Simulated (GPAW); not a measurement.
# Calculated records

```json
{"subject": "O K ELNES/XANES of AgO (I4_1/a) from DFT", "lattice_ang": [[-3.4165, 3.4165, 4.561], [3.4165, -3.4165, 4.561], [3.4165, 3.4165, -4.561]], "atoms": [["Ag", 0.375, 0.125, 0.75], ["Ag", 0.375, 0.625, 0.75], ["Ag", 0.375, 0.625, 0.25], ["Ag", 0.875, 0.625, 0.25], ["Ag", 0.875, 0.625, 0.75], ["Ag", 0.875, 0.125, 0.75], ["Ag", 0.875, 0.125, 0.25], ["Ag", 0.375, 0.125, 0.25], ["O", 0.742, 0.3992, 0.8168], ["O", 0.6752, 0.992, 0.8428], ["O", 0.5824, 0.9252, 0.1832], ["O", 0.1492, 0.8324, 0.1572], ["O", 0.008, 0.8508, 0.6832], ["O", 0.0748, 0.258, 0.6572], ["O", 0.1676, 0.3248, 0.3168], ["O", 0.6008, 0.4176, 0.3428]], "method": "X-ray absorption from dipole matrix elements to empty bands, plane-wave PAW LDA (and 1 further level or step)", "program": "GPAW 26.7.0", "settings_of_one_run": "absorber element O, edge K, core hole XCH, cutoff 500 eV, 4×4×4 k-mesh, smearing width 0.1 eV, charge keyword -1 e, hole distance 6.644 Å, k mesh spectrum 4×4×4, empty bands 129, core width tabulated 0.1559 eV", "cost": "5 runs, 24 min in all on 4 MPI ranks of AMD EPYC 7R43, shared host (the runs of this entry)", "notes": "1 further run of this session is left out of this account as redundant. The unit cell’s mesh shows no gap over 0.35 eV. That is right for a metallic compound; for a small-gap or correlated insulator it would be the fault of the functional or of the assumed magnetic order, and the hole would be screened too well. The mesh is coarse (0.33 Å⁻¹ between points), so small maxima may be mesh ripples. The structure is a published determination, not relaxed.", "results": {"absorber_and_edge": "O K, atom 9 of the ground-state input (counted from 1)", "surroundings": "2 Ag at 2.02 Å and 1 Ag at 2.17 Å (distorted pyramidal, site symmetry 1)", "highest_intensity_below_16_ev": "0.3 eV above the zero, height 2.24", "photon_energy_of_the_zero_with_the_added_terms": "524.3 eV (raw 533.2 eV; LDA puts this hole about 4 eV below PBE, itself good to a few eV)"}}
```

[Logs are printed without paths, hosts, clocks, repeated set-up lines and the standing remarks that a program may print on its own settings, such as how far it seeks lower states.]

[Hosts, paths, dates, database ids (printed as entryN), source tags and the programs' standing remarks are cut or masked in the printed files.]

[Lists of maxima count a maximum above −3 eV only where it reaches 4 % of the highest in the window and stands out from its surroundings by 2 % of it (1.5 % where it reaches 55 %); shoulders and weaker maxima are passed over, and of the rest the first, up to two pre-edge ones and the few strongest are named.]
